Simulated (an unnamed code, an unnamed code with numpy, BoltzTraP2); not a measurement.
# Strain and the band edges of TlBr, part 2 of 2

What does a small strain do to the gap and valleys of TlBr? The cell was relaxed beforehand at this level; its volume lies 12.2 % under that of the starting entry.

unnamed code; DFT LDA, scalar-relativistic, plane waves, PAW.

So far. Step 5 (Strained cell: uniform, -0.5 %): The pressure is 0.43 GPa.

### 9. Strained cell: along y, -0.5 %

The same strain reversed: the difference of the two runs gives the linear term.

The cell differs from the one that the last finished run ended in (a 6.341 → 6.285 Å, b 6.341 → 6.285 Å, γ 140.6 → 140.2°).

Input file input.yaml:

```yaml
crystal:
  lattice:
    - [2.1367276906, -5.910473307, 0.0]
    - [2.1367276906, 5.910473307, 0.0]
    - [0.0, 0.0, 4.7287025426]
  atoms:
    - { symbol: Tl, position: [0.3941227123, 0.6058772877, 0.75] }
    - { symbol: Tl, position: [0.6058772877, 0.3941227123, 0.25] }
    - { symbol: Br, position: [0.8614859744, 0.1385140256, 0.25] }
    - { symbol: Br, position: [0.1385140256, 0.8614859744, 0.75] }
kpoints:
  mp_grid: { grid: [6, 6, 6] }
hamiltonian:
  xc: lda
scf:
  occupations: { method: gaussian, width: 0.01 }
  n_extra_bands: 7
output:
  forces: true
  stress: true
  eigenvalues: true
  eigenstates:
    kpoints:
      - [0.5, 0.5, -0.373899097]
      - [-0.210803164, -0.210803164, 0.0]
      - [0.5, 0.5, -0.377773785]
  write_potential: true
  volumetric_format: npy
relax:
  adjacent_minimum: "off"
  f_tol: 0.002
  max_steps: 30
```

Run with:

```
$ dft run input.yaml --threads 2 --pin off --max-ram 5120MiB --backend cpu --events-out ev --progress --plain --runs-dir out
```

Numbers of over 12 decimals in the logs are rounded to 6 here.

The log of the run:

```text
[...]
Crystal: 4 atoms, lattice volume = 119.438 Å³
Basis set: ecut = 420 eV, 2339 PW (Γ)
Bands: 27, of which v1, the nominal top of the filled ones, is band 20 counted from 1 (19 counted from 0)
Symmetry: 8 space group operations
[...]
k-points: 52 of 216
[...]
--- Relaxed structure (3 steps of the walk, 3 accepted, 0 SCFs on fresh bases) ---
  F+E_penalty+E_count = -27683.86136237 eV   max|allowed force component| = 1.575e-4 eV/Å
  atoms:
    - { symbol: Tl, position: [0.394357, 0.605643, 0.75] }
    - { symbol: Tl, position: [0.605643, 0.394357, 0.25] }
    - { symbol: Br, position: [0.861971, 0.138029, 0.25] }
    - { symbol: Br, position: [0.138029, 0.861971, 0.75] }
[key lines of the parts left out:]
SCF converged after 4 iterations
Free energy (F): -27683.861362 eV
Fermi energy:    6.488135 eV
P = ⅓ Tr σ = 0.1384 GPa (1.384 kbar)
```

The job ended after 7.9 s (2 threads of Intel Xeon 6975P-C (Granite Rapids), shared host; peak memory 0.48 GiB; 15 s of CPU time).

From the run's Fermi level; bands 1 to 20 are filled. Levels at the listed points:

| k1 | k2 | k3 | band 18 (eV) | band 19 (eV) | band 20 (eV) | band 21 (eV) | band 22 (eV) | band 23 (eV) |
| --- | --- | --- | --- | --- | --- | --- | --- | --- |
| 0.5 | 0.5 | -0.3739 | -2.259 | -1.454 | -0.8135 | 0.8056 | 1.876 | 4.222 |
| -0.2108 | -0.2108 | 0 | -2.313 | -1.569 | -1.288 | 0.8924 | 2.044 | 2.144 |
| 0.5 | 0.5 | -0.3778 | -2.256 | -1.448 | -0.8136 | 0.8065 | 1.862 | 4.211 |

### 10. Strained cell: along z, +0.5 %

A stretch along z gives the potentials and stresses for that axis.

Edit input.yaml of step 9 so:

```diff
@@ -2,5 +2,5 @@
   lattice:
-    - [2.1367276906, -5.910473307, 0.0]
-    - [2.1367276906, 5.910473307, 0.0]
-    - [0.0, 0.0, 4.7287025426]
+    - [2.1367276906, -5.9401741779, 0.0]
+    - [2.1367276906, 5.9401741779, 0.0]
+    - [0.0, 0.0, 4.7523460553]
   atoms:
```

The log of the run:

```text
[...]
Crystal: 4 atoms, lattice volume = 120.639 Å³
Basis set: ecut = 420 eV, 2347 PW (Γ)
Bands: 27, of which v1, the nominal top of the filled ones, is band 20 counted from 1 (19 counted from 0)
Symmetry: 8 space group operations
[...]
k-points: 52 of 216
[...]
--- Relaxed structure (3 steps of the walk, 3 accepted, 0 SCFs on fresh bases) ---
  F+E_penalty+E_count = -27683.86146521 eV   max|allowed force component| = 9.120e-6 eV/Å
  atoms:
    - { symbol: Tl, position: [0.393806, 0.606194, 0.75] }
    - { symbol: Tl, position: [0.606194, 0.393806, 0.25] }
    - { symbol: Br, position: [0.862045, 0.137955, 0.25] }
    - { symbol: Br, position: [0.137955, 0.862045, 0.75] }
[key lines of the parts left out:]
SCF converged after 5 iterations
Free energy (F): -27683.861465 eV
Fermi energy:    6.365529 eV
P = ⅓ Tr σ = -0.1421 GPa (-1.421 kbar)
```

The job ended after 7.2 s (2 threads; peak memory 0.51 GiB; 14 s of CPU time).

From the run's Fermi level; bands 1 to 20 are filled. Levels at the listed points:

| k1 | k2 | k3 | band 18 (eV) | band 19 (eV) | band 20 (eV) | band 21 (eV) | band 22 (eV) | band 23 (eV) |
| --- | --- | --- | --- | --- | --- | --- | --- | --- |
| 0.5 | 0.5 | -0.3739 | -2.253 | -1.442 | -0.8251 | 0.8185 | 1.853 | 4.237 |
| -0.2108 | -0.2108 | 0 | -2.303 | -1.589 | -1.292 | 0.8916 | 2.028 | 2.156 |
| 0.5 | 0.5 | -0.3778 | -2.249 | -1.436 | -0.824 | 0.8184 | 1.839 | 4.226 |

### 11. Strained cell: along z, -0.5 %

The same strain reversed: the difference of the two runs gives the linear term.

The cell differs from the one that the last finished run ended in (c 4.752 → 4.705 Å).

Edit input.yaml of step 10 so:

```diff
@@ -4,3 +4,3 @@
     - [2.1367276906, 5.9401741779, 0.0]
-    - [0.0, 0.0, 4.7523460553]
+    - [0.0, 0.0, 4.7050590299]
   atoms:
```

The log of the run:

```text
[...]
Crystal: 4 atoms, lattice volume = 119.438 Å³
Basis set: ecut = 420 eV, 2339 PW (Γ)
Bands: 27, of which v1, the nominal top of the filled ones, is band 20 counted from 1 (19 counted from 0)
Symmetry: 8 space group operations
[...]
k-points: 52 of 216
[...]
--- Relaxed structure (3 steps of the walk, 3 accepted, 0 SCFs on fresh bases) ---
  F+E_penalty+E_count = -27683.86146405 eV   max|allowed force component| = 5.243e-5 eV/Å
  atoms:
    - { symbol: Tl, position: [0.394393, 0.605607, 0.750000] }
    - { symbol: Tl, position: [0.605607, 0.394393, 0.25] }
    - { symbol: Br, position: [0.861039, 0.138961, 0.25] }
    - { symbol: Br, position: [0.138961, 0.861039, 0.750000] }
[key lines of the parts left out:]
SCF converged after 5 iterations
Free energy (F): -27683.861464 eV
Fermi energy:    6.485592 eV
P = ⅓ Tr σ = 0.1480 GPa (1.480 kbar)
```

Wall time 7.9 s (2 threads); peak memory 0.5 GiB; 15 s of CPU time.

From the run's Fermi level; bands 1 to 20 are filled. Levels at the listed points:

| k1 | k2 | k3 | band 18 (eV) | band 19 (eV) | band 20 (eV) | band 21 (eV) | band 22 (eV) | band 23 (eV) |
| --- | --- | --- | --- | --- | --- | --- | --- | --- |
| 0.5 | 0.5 | -0.3739 | -2.274 | -1.459 | -0.8148 | 0.8106 | 1.887 | 4.215 |
| -0.2108 | -0.2108 | 0 | -2.309 | -1.52 | -1.288 | 0.9014 | 2.068 | 2.191 |
| 0.5 | 0.5 | -0.3778 | -2.271 | -1.453 | -0.8149 | 0.8119 | 1.874 | 4.204 |

### 12. Deformation potentials

Levels of different cells share no zero. Differences between bands need none; single edges are taken against the potential at the nuclei.

This step: DFT LDA, scalar-relativistic, plane waves, PAW (unnamed code with numpy post-processing).

This step gave:

- modulus for uniform scaling (Voigt): 27.7 GPa
- conduction volume potential: -0.599 eV, from the electrostatic potential at the nuclei
- valence volume potential: -2.743 eV, from the electrostatic potential at the nuclei
- longitudinal constants: 37, 46.2, 38.2 GPa, along x, y and z of the run's Cartesian frame, ions relaxed
- effective acoustic potentials: 1.08, 2.83 eV, electrons and holes, as the scattering model takes them: the volume part, with a shear part where a uniaxial potential or b and d were obtained; below cubic symmetry the r.m.s. over the strain directions that were run, each counted once
- bulk modulus: 27.4 GPa
- volume deformation potential of the gap: 2.144 eV, dE_gap/dlnV
- pressure coefficient of the gap: -80.6 meV/GPa

Central differences at +-0.005; hydro per unit volume strain; mean over a degenerate set; potential at the nuclei: smooth potential under a Gaussian of 0.2 Å, mean over atoms; neither reference gives absolute potentials. Deformation, by row:

| strain | band | point | kx (Å⁻¹) | ky (Å⁻¹) | kz (Å⁻¹) | dE/d(strain), from the electrostatic potential at the nuclei (eV) | the same from the deepest semicore band (eV) | lowest branch less the mean (eV) | highest branch less the mean (eV) |
| --- | --- | --- | --- | --- | --- | --- | --- | --- | --- |
| hydro | conduction | (-0.5,0.5,0.37) | 0 | 0.529 | -0.497 | -0.599 | - | - | - |
| hydro | conduction | Γ-SIGMA_0 0.75 | -0.62 | 0 | 0 | -0.52 | - | - | - |
| hydro | valence | (-0.5,0.5,0.38) | 0 | 0.529 | -0.502 | -2.743 | - | - | - |
| xx | conduction | (-0.5,0.5,0.37) | 0 | 0.529 | -0.497 | -1.826 | - | - | - |
| xx | conduction | Γ-SIGMA_0 0.75 | -0.62 | 0 | 0 | 1.211 | - | - | - |
| xx | valence | (-0.5,0.5,0.38) | 0 | 0.529 | -0.502 | -3.627 | - | - | - |
| yy | conduction | (-0.5,0.5,0.37) | 0 | 0.529 | -0.497 | 0.287 | - | - | - |
| yy | conduction | Γ-SIGMA_0 0.75 | -0.62 | 0 | 0 | -0.735 | - | - | - |
| yy | valence | (-0.5,0.5,0.38) | 0 | 0.529 | -0.502 | -2.653 | - | - | - |
| zz | conduction | (-0.5,0.5,0.37) | 0 | 0.529 | -0.497 | -0.263 | - | - | - |
| zz | conduction | Γ-SIGMA_0 0.75 | -0.62 | 0 | 0 | -2.034 | - | - | - |
| zz | valence | (-0.5,0.5,0.38) | 0 | 0.529 | -0.502 | -1.966 | - | - | - |

One per cent more volume, by uniform scaling, moves the gap of 1.63 eV by +21 meV.

### 13. Results

| Item | Value |
| --- | --- |
| modulus for uniform scaling (Voigt) | 27.7 GPa |
| conduction volume potential | -0.599 eV, from the electrostatic potential at the nuclei |
| valence volume potential | -2.743 eV, from the electrostatic potential at the nuclei |
| longitudinal constants | 37, 46.2, 38.2 GPa, along x, y and z of the run's Cartesian frame, ions relaxed |
| effective acoustic potentials | 1.08, 2.83 eV, electrons and holes, as the scattering model takes them: the volume part, with a shear part where a uniaxial potential or b and d were obtained; below cubic symmetry the r.m.s. over the strain directions that were run, each counted once |
| bulk modulus | 27.4 GPa |
| volume deformation potential of the gap | 2.144 eV, dE_gap/dlnV |
| pressure coefficient of the gap | -80.6 meV/GPa |

In words: The gap changes by 2.14 eV per unit of uniform volume strain, and by -81 meV per GPa of hydrostatic pressure. Uniform shrinking of the cell narrows the gap. Differences between bands need no reference. Shifts of a single edge depend on the reference, and the one used here is not absolute. Spin–orbit coupling is left out, which can shift and split bands of the heavier elements.

[Launcher and loader lines and one remark on files are left out of these logs.]

[Logs are printed without paths, hosts, clocks, repeated set-up lines and the standing remarks that a program may print on its own settings, such as how far it seeks lower states.]

[Hosts, paths, dates, database ids (printed as entryN), source tags and the programs' standing remarks are cut or masked in the printed files.]
